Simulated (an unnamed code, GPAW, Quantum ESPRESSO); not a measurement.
# Simulated XPS, UPS and emission spectra of Li2O, part 7 of 9

Wanted: projected DOS of Li2O, weighted into photoemission and X-ray emission spectra, at several levels of theory.

unnamed code, Quantum ESPRESSO 7.5 and GPAW 26.7.0; DFT, PBE, plane-wave PAW, default files, scalar-relativistic (the session's first sound run).

So far. Step 6 (The same cell in Quantum ESPRESSO): At this level the gap is 5.01 eV on the k-mesh of the self-consistent run, which can miss the band edges. Step 9 (Quantum ESPRESSO: bands): The path shows an indirect gap of 5.01 eV (valence top at Γ, conduction bottom at X). The least direct gap is 5.33 eV.

### Step 10. The same cell in GPAW

This step: DFT, PBE, PAW datasets of GPAW, plane waves, scalar-relativistic (GPAW 26.7.0).

GPAW, with its own PAW datasets and plane waves, is a further check on the main run's cell.

run.py

```python
import json
import numpy as np
from ase import Atoms
from ase.parallel import paropen
from gpaw import GPAW, PW, FermiDirac, Mixer, MixerDif, setup_paths

atoms = Atoms(['O', 'Li', 'Li'],
              cell=[[0.0, 2.305, 2.305], [2.305, 0.0, 2.305], [2.305, 2.305, 0.0]],
              scaled_positions=[[0.0, 0.0, 0.0], [0.75, 0.75, 0.75], [0.25, 0.25, 0.25]],
              pbc=(True, True, True))
params = dict(mode=PW(500),
              xc='PBE',
              kpts={'size': (10, 10, 10), 'gamma': True},
              occupations=FermiDirac(0.02),
              nbands=-10,
              maxiter=200,
              txt='gs.txt')
atoms.calc = calc = GPAW(**params)
atoms.get_potential_energy()
ef = calc.get_fermi_level()
nk, ns = len(calc.get_ibz_k_points()), calc.get_number_of_spins()
out = dict(free=atoms.get_potential_energy(force_consistent=True), ef=ef, nel=calc.get_number_of_electrons(), cell=atoms.cell[:], frac=atoms.get_scaled_positions(wrap=False),
           eig=[[calc.get_eigenvalues(k, s) for k in range(nk)] for s in range(ns)], forces=atoms.get_forces(apply_constraint=False))
dense = calc.fixed_density(kpts={'size': (14, 14, 14), 'gamma': True}, txt='dos.txt')
out['eig_dense'] = [[dense.get_eigenvalues(k, s) for k in range(len(dense.get_ibz_k_points()))] for s in range(ns)]
dos = dense.dos(shift_fermi_level=False)
e = ef + np.arange(-28, 12, 0.05)
out['e'], out['dos'] = e - ef, dos.raw_dos(e, width=0.1)
kpts = [[0.0, 0.0, 0.0], [0.033333, 0.0, 0.033333], [0.066667, 0.0, 0.066667], [0.1, 0.0, 0.1], ..., [0.5, 0.0, 0.5]]  # list cut here
bands = calc.fixed_density(kpts=kpts, symmetry='off', txt='bands.txt', convergence={'bands': -2})
out['band_e'] = [[bands.get_eigenvalues(k, s) for k in range(len(kpts))] for s in range(ns)]
with paropen('out.json', 'w') as f:
    json.dump(out, f, default=lambda a: a.tolist())
```

The run is started by

```bash
$ OMP_NUM_THREADS=1 mpirun -n 4 gpaw python run.py > run.log
```

What it wrote:

```text
__  _  _
 | _ |_)|_||  |
 |__||  | ||/\| - 26.7.0

units:  Angstrom and eV
cores:  4
OpenMP: True

Versions:

Paths:

Git-hashes:

OMP_NUM_THREADS: 1

Environment variables:
  GPAW_CPUPY:          False
  GPAW_DEBUG:          False
  GPAW_MPI_BACKEND:    cgpaw
  GPAW_MPI_OPTIONS:    None
  GPAW_NO_C_EXTENSION: False
  GPAW_NO_GPU_MPI:     False
  GPAW_TRACE:          False
  GPAW_USE_GPUS:       False

Input parameters:
  mode=PW(ecut=500.0),
  kpts=MonkhorstPack(size=(10, 10, 10), gamma=True),
  maxiter=200,
  nbands=-10,
  occupations=Occupations(name='fermi-dirac', width=0.02, fixmagmom=False),
  xc=XC(name='PBE')

Diagonalizing LCAO Hamiltonian
Converting LCAO to pw mode

                  Li

           Li

       O

Atoms  # Å, Bohr magnetons
|   | symbol |        x |        y |        z |    initial magnetic moments |
|---|--------|----------|----------|----------|-----------------------------|
| 0 |      O | 0.000000 | 0.000000 | 0.000000 | ( 0.0000,  0.0000,  0.0000) |
| 1 |     Li | 3.457500 | 3.457500 | 3.457500 | ( 0.0000,  0.0000,  0.0000) |
| 2 |     Li | 1.152500 | 1.152500 | 1.152500 | ( 0.0000,  0.0000,  0.0000) |

Unit cell  # Å
| periodic |        x |        y |        z |  lengths |    angles |
|----------|----------|----------|----------|----------|-----------|
|      yes | 0.000000 | 2.305000 | 2.305000 | 3.259762 | 60.000000 |
|      yes | 2.305000 | 0.000000 | 2.305000 | 3.259762 | 60.000000 |
|      yes | 2.305000 | 2.305000 | 0.000000 | 3.259762 | 60.000000 |

Number of symmetries: 48
Symmetry operations  # r_c * U_cc + t_c -> r_c
|    | kind |            matrix            |
|----|------|------------------------------|
|  0 |  σ   |  1, 0, 0,  1, 0,-1,  1,-1, 0 |
|  1 |  C2  |  1, 0, 0,  1,-1, 0,  1, 0,-1 |
|  2 |  E   |  1, 0, 0,  0, 1, 0,  0, 0, 1 |
|  3 |  σ   |  1, 0, 0,  0, 0, 1,  0, 1, 0 |
|  4 |  C4  |  1, 0,-1,  1, 0, 0,  1,-1, 0 |
|  5 |  S6  |  1, 0,-1,  1,-1, 0,  1, 0, 0 |
|  6 |  σ   |  1, 0,-1,  0, 1,-1,  0, 0,-1 |
|  7 |  C3  |  1, 0,-1,  0, 0,-1,  0, 1,-1 |
|  8 |  S6  |  1,-1, 0,  1, 0, 0,  1, 0,-1 |
|  9 |  C4  |  1,-1, 0,  1, 0,-1,  1, 0, 0 |
| 10 |  C3  |  1,-1, 0,  0,-1, 1,  0,-1, 0 |
| 11 |  σ   |  1,-1, 0,  0,-1, 0,  0,-1, 1 |
| 12 |  σ   |  0, 1, 0,  1, 0, 0,  0, 0, 1 |
| 13 |  C4  |  0, 1, 0,  0, 1,-1, -1, 1, 0 |
| 14 |  C3  |  0, 1, 0,  0, 0, 1,  1, 0, 0 |
| 15 |  S6  |  0, 1, 0, -1, 1, 0,  0, 1,-1 |
| 16 |  C2  |  0, 1,-1,  1, 0,-1,  0, 0,-1 |
| 17 |  σ   |  0, 1,-1,  0, 1, 0, -1, 1, 0 |
| 18 |  S4  |  0, 1,-1,  0, 0,-1,  1, 0,-1 |
| 19 |  C4  |  0, 1,-1, -1, 1, 0,  0, 1, 0 |
| 20 |  C3  |  0, 0, 1,  1, 0, 0,  0, 1, 0 |
| 21 |  σ   |  0, 0, 1,  0, 1, 0,  1, 0, 0 |
| 22 |  S6  |  0, 0, 1,  0,-1, 1, -1, 0, 1 |
| 23 |  C4  |  0, 0, 1, -1, 0, 1,  0,-1, 1 |
| 24 |  S4  |  0, 0,-1,  1, 0,-1,  0, 1,-1 |
| 25 |  C3  |  0, 0,-1,  0, 1,-1,  1, 0,-1 |
| 26 |  C2  |  0, 0,-1,  0,-1, 0, -1, 0, 0 |
| 27 |  S6  |  0, 0,-1, -1, 0, 0,  0,-1, 0 |
| 28 |  S4  |  0,-1, 1,  1,-1, 0,  0,-1, 0 |
| 29 |  C4  |  0,-1, 1,  0, 0, 1, -1, 0, 1 |
| 30 |  C2  |  0,-1, 1,  0,-1, 0,  1,-1, 0 |
| 31 |  σ   |  0,-1, 1, -1, 0, 1,  0, 0, 1 |
| 32 |  C3  |  0,-1, 0,  1,-1, 0,  0,-1, 1 |
| 33 |  S6  |  0,-1, 0,  0, 0,-1, -1, 0, 0 |
| 34 |  S4  |  0,-1, 0,  0,-1, 1,  1,-1, 0 |
| 35 |  C2  |  0,-1, 0, -1, 0, 0,  0, 0,-1 |
| 36 |  C2  | -1, 1, 0,  0, 1, 0,  0, 1,-1 |
| 37 |  S6  | -1, 1, 0,  0, 1,-1,  0, 1, 0 |
| 38 |  S4  | -1, 1, 0, -1, 0, 1, -1, 0, 0 |
| 39 |  C3  | -1, 1, 0, -1, 0, 0, -1, 0, 1 |
| 40 |  S6  | -1, 0, 1,  0, 0, 1,  0,-1, 1 |
| 41 |  C2  | -1, 0, 1,  0,-1, 1,  0, 0, 1 |
| 42 |  C3  | -1, 0, 1, -1, 1, 0, -1, 0, 0 |
| 43 |  S4  | -1, 0, 1, -1, 0, 0, -1, 1, 0 |
| 44 |  C2  | -1, 0, 0,  0, 0,-1,  0,-1, 0 |
| 45 |  i   | -1, 0, 0,  0,-1, 0,  0, 0,-1 |
| 46 |  σ   | -1, 0, 0, -1, 1, 0, -1, 0, 1 |
| 47 |  C2  | -1, 0, 0, -1, 0, 1, -1, 1, 0 |

BZ-sampling:
  Number of BZ points: 1000
  Number of IBZ points: 47

  Monkhorst-Pack size: [10, 10, 10]
  Monkhorst-Pack shift: [0.05, 0.05, 0.05]

K-points  # in reciprocal-cell coordinates
|     |                                coordinates |     weight |
|-----|--------------------------------------------|------------|
|   0 | (  0.00000000,   0.00000000,   0.00000000) | 0.00100000 |
|   1 | (  0.10000000,   0.10000000,   0.00000000) | 0.00600000 |
|   2 | (  0.10000000,   0.10000000,   0.10000000) | 0.00800000 |
|   3 | (  0.20000000,   0.10000000,   0.10000000) | 0.01200000 |
|   4 | (  0.20000000,   0.20000000,   0.00000000) | 0.00600000 |
|   5 | (  0.20000000,   0.20000000,   0.10000000) | 0.02400000 |
|   6 | (  0.20000000,   0.20000000,   0.20000000) | 0.00800000 |
|   7 | (  0.30000000,   0.20000000,   0.10000000) | 0.02400000 |
|   8 | (  0.30000000,   0.20000000,   0.20000000) | 0.02400000 |
|   9 | (  0.30000000,   0.30000000,   0.00000000) | 0.00600000 |
| ... |                                            |            |
|  46 | (  0.50000000,   0.50000000,   0.50000000) | 0.00400000 |

Plane wave coefficients: 636
Cutoff: 500.0 eV

Spin-components: 1 (collinear spins)
Bands:           14
Projectors:      11
Spin-degeneracy: 2
Datatype:        complex128

  Storage: CPU
  Wave functions: 6_411_552 bytes (1_602_888 per core)
  Projectors: 9_159_360 bytes (2_289_840 per core)

Parallelization:
  kpt:    4
  domain: 1
  band:   1

Density:
  Valence electrons: 8.0
  Components: 1
  Grid points: [18 18 18]
  Charge: 0.0  # |e|

Potential:
  Grid points: [18 18 18]

species:
  O:
    name:    Oxygen
    Z:       8.0
    valence: 6
    core:    2
    charge:  0.0  # [|e|]
    file:    O.PBE.gz
    compensation charges:
      type: gauss
      rc: 0.21  # [Å]
      lmax: 2
    cutoffs:
      filter: 1.17  # [Å]
      core: 0.83  # [Å]
    projectors
    | kind |    occ | energy [eV] | rcut [Å] |
    |------|--------|-------------|----------|
    |   2s |  2.000 |     -23.961 |    0.688 |
    |   2p |  4.000 |      -9.029 |    0.598 |
    |    s |        |       3.251 |    0.688 |
    |    p |        |      18.182 |    0.598 |
    |    d |        |       0.000 |    0.619 |

    Using partial waves for O as LCAO basis

  Li:
    name:    Lithium
    Z:       3.0
    valence: 1
    core:    2
    charge:  0.0  # [|e|]
    file:    Li.PBE.gz
    compensation charges:
      type: gauss
      rc: 0.33  # [Å]
      lmax: 2
    cutoffs:
      filter: 1.91  # [Å]
      core: 2.55  # [Å]
    projectors
    | kind |    occ | energy [eV] | rcut [Å] |
    |------|--------|-------------|----------|
    |   2s |  1.000 |      -2.874 |    1.058 |
    |   2p |  0.000 |      -1.090 |    1.058 |
    |    s |        |      24.337 |    1.058 |

    Using partial waves for Li as LCAO basis

Reference energy: -2446.427942  # eV

eigensolver:
  PPCG
  Converge bands: occupied
  niter=2

density mixing:
  MSR1-Mixer
  Pratt-step length: 0.05
  Maximum mixing coefficient: 0.75
  Old densities: 10
  SVD Regularization: 0.005
  Good broyden scale: 1.0
  Trust region scale: 1.0
  Backstep threshold: 4.0
  History deletion threshold: 6.0
  Fourier metric: weight=20.0, sigma=0.015

occupation numbers:
  Fermi-Dirac:
    width: 0.0200  # eV

poisson solver:
  ecut: 4000.0  # eV

xc functional:
  name: PBE with 2 nearest neighbor stencil

convergence criteria:
- Maximum [total energy] change in last 3 cyles: 0.0005 eV / valence electron
- Maximum integral of absolute [dens]ity change: 0.0001 electrons / valence electron
- Maximum integral of absolute [eigenst]ate change: 4e-08 eV^2 / valence electron
maximum number of iterations: 200

SCF iterations
|iter     |      energy | eigst |  dens |
|---------|-------------|-------|-------|
|iter:   1|  -14.781293 | -0.40 |       |
|iter:   2|  -14.572820 | -2.97 | -0.76 |
|iter:   3|  -13.996174 | -2.01 | -0.81 |
|iter:   4|  -13.991975 | -3.18 | -1.25 |
|iter:   5|  -13.998219 | -3.15 | -1.53 |
|iter:   6|  -13.998374 | -5.70 | -2.59 |
|iter:   7|  -13.998420c| -5.83 | -2.93 |
|iter:   8|  -13.998420c| -8.50c| -4.34c|

Converged in 8 steps
Energy contributions relative to reference atoms: (reference = -2446.427942)

Energy contributions:
  Kinetic:          14.459520
  Coulomb:         -12.339513
  Zero:              0.036571
  External:          0.000000
  Xc:              -16.154998
  Entropy:          -0.000000
  Spinorbit:         0.000000
  ----------------------------
  Free energy:     -13.998420
  Extrapolated:    -13.998420

dipole moment: (-12.961750, -12.961750, -12.961750)  # |e|*Ang

Fermi level: 3.077
Eigenvalues  # (at kpt = [0.000, 0.000, 0.000])
| band index |      eig [eV] | occ [0-2] |
|------------|---------------|-----------|
|          0 |       -14.154 |     2.000 |
|          1 |         1.405 |     2.000 |
|          2 |         1.405 |     2.000 |
|          3 |         1.405 |     2.000 |
|          4 |         6.668 |     0.000 |
|          5 |        13.380 |     0.000 |
|          6 |        13.380 |     0.000 |
|          7 |        13.380 |     0.000 |
|          8 |        20.570 |     0.000 |
|          9 |        20.570 |     0.000 |
|         10 |        20.570 |     0.000 |
|         11 |        23.057 |     0.000 |
|        ... |               |           |
|         13 |        29.225 |     0.000 |

Gap: 4.962 eV
Transition (v -> c):
  (s=0, k=0, n=3, [0.00, 0.00, 0.00]) -> (s=0, k=41, n=4, [0.50, 0.50, 0.00])
Direct/indirect transitions are different
Direct gap: 5.263 eV
Transition at: (s=0, k=0, n=3, [0.00, 0.00, 0.00])

Forces  # eV/Ang
|        x |        y |        z |
|----------|----------|----------|
| -0.00000 |  0.00000 | -0.00000 |  # O    0
|  0.00000 | -0.00000 |  0.00000 |  # Li   1
| -0.00000 | -0.00000 |  0.00000 |  # Li   2

  Forces:  0.033  #

Max RSS: 189.125  # MiB
```

Numbers from this step:

* free energy: -14.00 eV
* Fermi energy: 3.077 eV
* gap on the path: 4.962 eV
* least direct gap on the path: 5.263 eV
* gap from the DOS mesh: 4.962 eV

The electronic bands at the labelled points (eV, zero at the valence-band maximum; v1 is the highest filled band, c1 the lowest empty one):

| point | v3 | v2 | v1 | c1 |
| --- | --- | --- | --- | --- |
| Γ | 0.00 | 0.00 | 0.00 | 5.26 |
| 0.53 of the way | -1.17 | -0.84 | -0.84 | 6.05 |
| X | -1.64 | -1.42 | -1.42 | 4.96 |
| 0.47 of the way | -1.62 | -1.61 | -1.35 | 5.38 |
| U | -2.06 | -1.55 | -1.11 | 6.56 |
| jump to K | -2.06 | -1.55 | -1.11 | 6.56 |
| 0.47 of the way | -1.87 | -0.89 | -0.29 | 7.26 |
| Γ | 0.00 | 0.00 | 0.00 | 5.26 |
| 0.47 of the way | -1.44 | -0.22 | -0.22 | 6.53 |
| L | -2.82 | -0.45 | -0.45 | 9.24 |
| 0.53 of the way | -2.46 | -1.09 | -0.87 | 7.88 |
| W | -1.85 | -1.51 | -1.51 | 7.19 |
| 0.47 of the way | -1.68 | -1.60 | -1.45 | 5.99 |
| X | -1.64 | -1.42 | -1.42 | 4.96 |

The electronic bands as a text plot (rows in eV):

```
    9.0 |                                        +++
    8.5 |                                      ++   ++
    8.0 |                   +++                       +
    7.5 |                  +   ++             +        +++
    7.0 |                 +                  +            ++
    6.5 |                +       ++        ++               +
    6.0 |   +++++       +          +      +                  +
    5.5 |+++     ++    +            ++++++                    ++
    5.0 |          ++++                                         +
    4.5 |
    4.0 |
    3.5 |
    3.0 |
    2.5 |
    2.0 |
    1.5 |
    1.0 |
    0.4 |
   -0.1 |****                   *************
   -0.6 |   ***             **** ****    *   *********
   -1.1 |     *****     **** **** *       **         ****
   -1.6 |        ************    *          *           *********
   -2.1 |                *** ****            **         ****
   -2.6 |                   *                  *********
         Γ           X  U|K            Γ         L        W     X
```

The DOS has structure finer than the step of the table below, so its rows give means over 0.5 eV, whole bins alone (the curve runs from -16.7 to 7.97 eV). Peaks (eV: height): -15.33: 7.77, -1.33: 3.53, 7.67: 1.05.

Table of DOS by E, zero at the valence-band maximum; means over each step:

| E (eV) | DOS (states/eV/cell) |
| --- | --- |
| -16.0 | 4.8e-4 |
| -15.5 | 2.85 |
| -15.0 | 1.15 |
| -14.5 | 0 |
| -14.0 | 0 |
| -13.5 | 0 |
| -13.0 | 0 |
| -12.5 | 0 |
| -12.0 | 0 |
| -11.5 | 0 |
| -11.0 | 0 |
| -10.5 | 0 |
| -10.0 | 0 |
| -9.5 | 0 |
| -9.0 | 0 |
| -8.5 | 0 |
| -8.0 | 0 |
| -7.5 | 0 |
| -7.0 | 0 |
| -6.5 | 0 |
| -6.0 | 0 |
| -5.5 | 0 |
| -5.0 | 0 |
| -4.5 | 0 |
| -4.0 | 0 |
| -3.5 | 0 |
| -3.0 | 0.0748 |
| -2.5 | 1.26 |
| -2.0 | 1.69 |
| -1.5 | 2.35 |
| -1.0 | 3.32 |
| -0.5 | 2.77 |
| 0.0 | 0.539 |
| 0.5 | 6.0e-5 |
| 1.0 | 0 |
| 1.5 | 0 |
| 2.0 | 0 |
| 2.5 | 0 |
| 3.0 | 0 |
| 3.5 | 0 |
| 4.0 | 0 |
| 4.5 | 0 |
| 5.0 | 0.0493 |
| 5.5 | 0.238 |
| 6.0 | 0.505 |
| 6.5 | 0.694 |
| 7.0 | 0.808 |
| 7.5 | 0.866 |

(Continued in part 8 of 9.)

[Logs are printed without paths, hosts, clocks, repeated set-up lines and the standing remarks that a program may print on its own settings, such as how far it seeks lower states.]

[Hosts, paths, dates, database ids (printed as entryN), source tags and the programs' standing remarks are cut or masked in the printed files.]

[Maps of the electrostatic potential energy from the unnamed code leave out the sawtooth potential of an applied field or a dipole correction, so their vacuum need not be flat; work functions include it.]

[Peak lists hold at most the 14 tallest peaks of each spectrum; further lines can be left out.]
